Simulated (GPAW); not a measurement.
# BP: plasmons and their dispersion

What would EELS show for BP at finite q?

Calculated with GPAW 26.7.0; DFT, PBE, plane-wave PAW (GPAW data sets), scalar-relativistic, RPA, finite momentum transfer.

This is a report of a sequence of runs, with most program output left out.

### 1. Set-up

The structure is cubic, space group F-43m (No. 216). The conventional cell has a = 4.538 Å, b = 4.538 Å, c = 4.538 Å, α = 90.00°, β = 90.00°, γ = 90.00°. P has 4 B at 1.97 Å nearest. B has 4 P at 1.97 Å nearest. Farther neighbours are not listed.

### 2. Ground state

First the ground state: is it a metal or has it a gap?

This step: DFT, PBE, plane-wave PAW (GPAW data sets), scalar-relativistic, ground state (GPAW 26.7.0).

gs.py

```python
from ase import Atoms
from ase.dft.bandgap import bandgap
from gpaw import GPAW, PW, FermiDirac

atoms = Atoms(['P', 'B'],
              cell=[[0.00000000, 2.26900000, 2.26900000],
                    [2.26900000, 0.00000000, 2.26900000],
                    [2.26900000, 2.26900000, 0.00000000]],
              scaled_positions=[[0.75000000, 0.75000000, 0.75000000],
                                [0.00000000, 0.00000000, 0.00000000]],
              pbc=[True, True, True])
atoms.calc = GPAW(mode=PW(450), xc='PBE', kpts={'size': (8, 8, 8), 'gamma': True},
                  occupations=FermiDirac(0.05), maxiter=150, txt='gs.txt')
print('energy (eV)', atoms.get_potential_energy())
print('Fermi level (eV)', atoms.calc.get_fermi_level())
print('valence electrons', atoms.calc.get_number_of_electrons())
print('gap (eV)', bandgap(atoms.calc, output=None)[0])
print('direct gap (eV)', bandgap(atoms.calc, direct=True, output=None)[0])
atoms.calc.write('gs.gpw')
```

The run is started by

```bash
$ OMP_NUM_THREADS=1 python gs.py
```

Elapsed: 2.8 s, on 1 thread of Arm Neoverse V2, shared host; peak memory 0.12 GiB.

Read-outs, printed or worked out from the files:

| Property | Result |
| --- | --- |
| energy | -12.88 eV |
| Fermi energy | 8.829 eV |
| gap on the k-mesh | 1.276 eV |
| direct gap on the mesh | 3.405 eV |
| electrons | 8 |

There is a gap, 1.28 eV on this mesh (points off the mesh can give less).

### 3. Bands for the response

At the fixed density, many empty bands are solved on the mesh of the response, since the spectrum sums over them.

This step: DFT, PBE, plane-wave PAW (GPAW data sets), scalar-relativistic, bands at fixed density (GPAW 26.7.0).

nscf.py

```python
from ase.dft.bandgap import bandgap
from gpaw import GPAW, FermiDirac

calc = GPAW('gs.gpw').fixed_density(kpts={'size': (16, 16, 16), 'gamma': True}, nbands=25, convergence={'bands': 19},
                                    occupations=FermiDirac(0.001), txt='nscf.txt')
print('gap (eV)', bandgap(calc, output=None)[0])
print('direct gap (eV)', bandgap(calc, direct=True, output=None)[0])
print('top band over the Fermi level (eV)', min(calc.get_eigenvalues(kpt=k)[18] for k in range(len(calc.get_ibz_k_points()))) - calc.get_fermi_level())
calc.write('full.gpw', mode='all')
```

The run is started by

```bash
$ OMP_NUM_THREADS=1 python nscf.py
```

The job ended after 20 s (1 thread; peak memory 0.17 GiB).

Read-outs, printed or worked out from the files:

* gap on the k-mesh: 1.253 eV

### 4. Loss at finite momentum

The inverse dielectric function at finite momentum is what electrons and inelastic X-rays measure.

This step: DFT, PBE, plane-wave PAW (GPAW data sets), scalar-relativistic, RPA, finite momentum transfer (GPAW 26.7.0).

eels.py

```python
import numpy as np
from gpaw.response.df import DielectricFunction

df = DielectricFunction('full.gpw', frequencies={'type': 'nonlinear', 'domega0': 0.03, 'omega2': 8},
                        ecut=30,
                        eta=0.1,
                        nbands=19,
                        txt='df.txt')
for i, q_c in enumerate([[0.0625000000, 0.0000000000, 0.0000000000], [0.1875000000, 0.0000000000, 0.0000000000], [0.3125000000, 0.0000000000, 0.0000000000], [0.5000000000, 0.0000000000, 0.0000000000], [0.7500000000, 0.0000000000, 0.0000000000], [1.0000000000, 0.0000000000, 0.0000000000]]):
    df.get_eels_spectrum(xc='RPA', q_c=np.array(q_c), filename=f'eels_{i}.csv')
```

The run is started by

```bash
$ OMP_NUM_THREADS=1 python eels.py
```

It took 22 s on 1 thread; peak memory 0.2 GiB.

This step gave:

| Property | Result |
| --- | --- |
| centre of weight of the strongest loss peak in the window | 23.26 eV |

The loss function −Im 1/ε(q,E) has structure finer than the step of the table below, so its rows give means over 1 eV, whole bins alone (the curve runs from 0 to 28.7 eV). Peaks (eV: height): q = 0.15 Å⁻¹ 23.7: 5.36; q = 0.45 Å⁻¹ 23.3: 5.94; q = 0.75 Å⁻¹ 23.9: 4.82; q = 1.20 Å⁻¹ 25.1: 2.26; q = 1.80 Å⁻¹ 27.8: 0.986.

The momentum lies along (-0.58, 0.58, 0.58); shown as far as the bands summed reach, 29 eV. Loss function −Im 1/ε(q,E) against energy loss; means over each step:

| energy loss (eV) | q = 0.15 Å⁻¹ | q = 0.45 Å⁻¹ | q = 0.75 Å⁻¹ | q = 1.20 Å⁻¹ | q = 1.80 Å⁻¹ |
| --- | --- | --- | --- | --- | --- |
| 1 | 5.8e-4 | 5.4e-4 | 4.7e-4 | 3.8e-4 | 2.9e-4 |
| 2 | 0.00127 | 0.00124 | 0.00109 | 8.5e-4 | 6.5e-4 |
| 3 | 0.00388 | 0.00566 | 0.00533 | 0.00291 | 0.00152 |
| 4 | 0.0166 | 0.0142 | 0.0106 | 0.0125 | 0.00487 |
| 5 | 0.0240 | 0.0255 | 0.0241 | 0.0174 | 0.0192 |
| 6 | 0.0315 | 0.0302 | 0.0335 | 0.0360 | 0.0320 |
| 7 | 0.0629 | 0.0403 | 0.0389 | 0.0433 | 0.0473 |
| 8 | 0.0801 | 0.0660 | 0.0479 | 0.0502 | 0.0665 |
| 9 | 0.125 | 0.0863 | 0.0695 | 0.0704 | 0.0932 |
| 10 | 0.122 | 0.133 | 0.0941 | 0.0863 | 0.121 |
| 11 | 0.201 | 0.151 | 0.137 | 0.122 | 0.133 |
| 12 | 0.220 | 0.230 | 0.176 | 0.147 | 0.156 |
| 13 | 0.272 | 0.243 | 0.254 | 0.171 | 0.175 |
| 14 | 0.353 | 0.309 | 0.301 | 0.215 | 0.191 |
| 15 | 0.443 | 0.405 | 0.354 | 0.293 | 0.218 |
| 16 | 0.561 | 0.487 | 0.464 | 0.391 | 0.254 |
| 17 | 0.783 | 0.640 | 0.536 | 0.473 | 0.309 |
| 18 | 1.16 | 0.873 | 0.643 | 0.462 | 0.414 |
| 19 | 1.78 | 1.22 | 0.806 | 0.569 | 0.498 |
| 20 | 2.42 | 1.70 | 1.05 | 0.703 | 0.488 |
| 21 | 2.80 | 2.28 | 1.36 | 0.815 | 0.523 |
| 22 | 3.29 | 3.20 | 2.08 | 1.03 | 0.536 |
| 23 | 3.71 | 4.96 | 3.57 | 1.73 | 0.622 |
| 24 | 4.61 | 4.29 | 4.38 | 2.00 | 0.635 |
| 25 | 1.76 | 2.06 | 3.00 | 2.12 | 0.617 |
| 26 | 0.986 | 1.27 | 2.00 | 2.09 | 0.702 |
| 27 | 0.638 | 0.765 | 1.29 | 1.86 | 0.887 |
| 28 | 0.454 | 0.533 | 0.873 | 1.62 | 0.945 |

### 5. Outcome

```
centre of weight of the strongest loss peak in the window (loss at finite momentum, q = 0.15 per Å) : 23.3 eV
```

**Reading.** At q = 0.15 Å⁻¹ the loss function has distinct maxima near 20.0 eV, 22.3 eV and 23.7 eV. Loss at finite momentum: the centre of weight of the main loss peak, taken over the points above half height, moves from 23.3 eV at q = 0.15 Å⁻¹ to 23.8 eV at 0.75 Å⁻¹. Heights and fine structure depend on the k-mesh and the broadening typed. The window ends at 29 eV, and stronger loss can lie above it. Excitons are missing, and the PBE gap sets the onset of loss too low as a rule. Besides steps told in other documents, this task had 1 run with a known fault of program or setting; those not told in a step above aren't shown.

[Machine, clock and banner lines and Python warnings are left out of the logs.]

[Logs are printed without paths, hosts, clocks, repeated set-up lines and the standing remarks that a program may print on its own settings, such as how far it seeks lower states.]

[Hosts, paths, dates, database ids (printed as entryN), source tags and the programs' standing remarks are cut or masked in the printed files.]
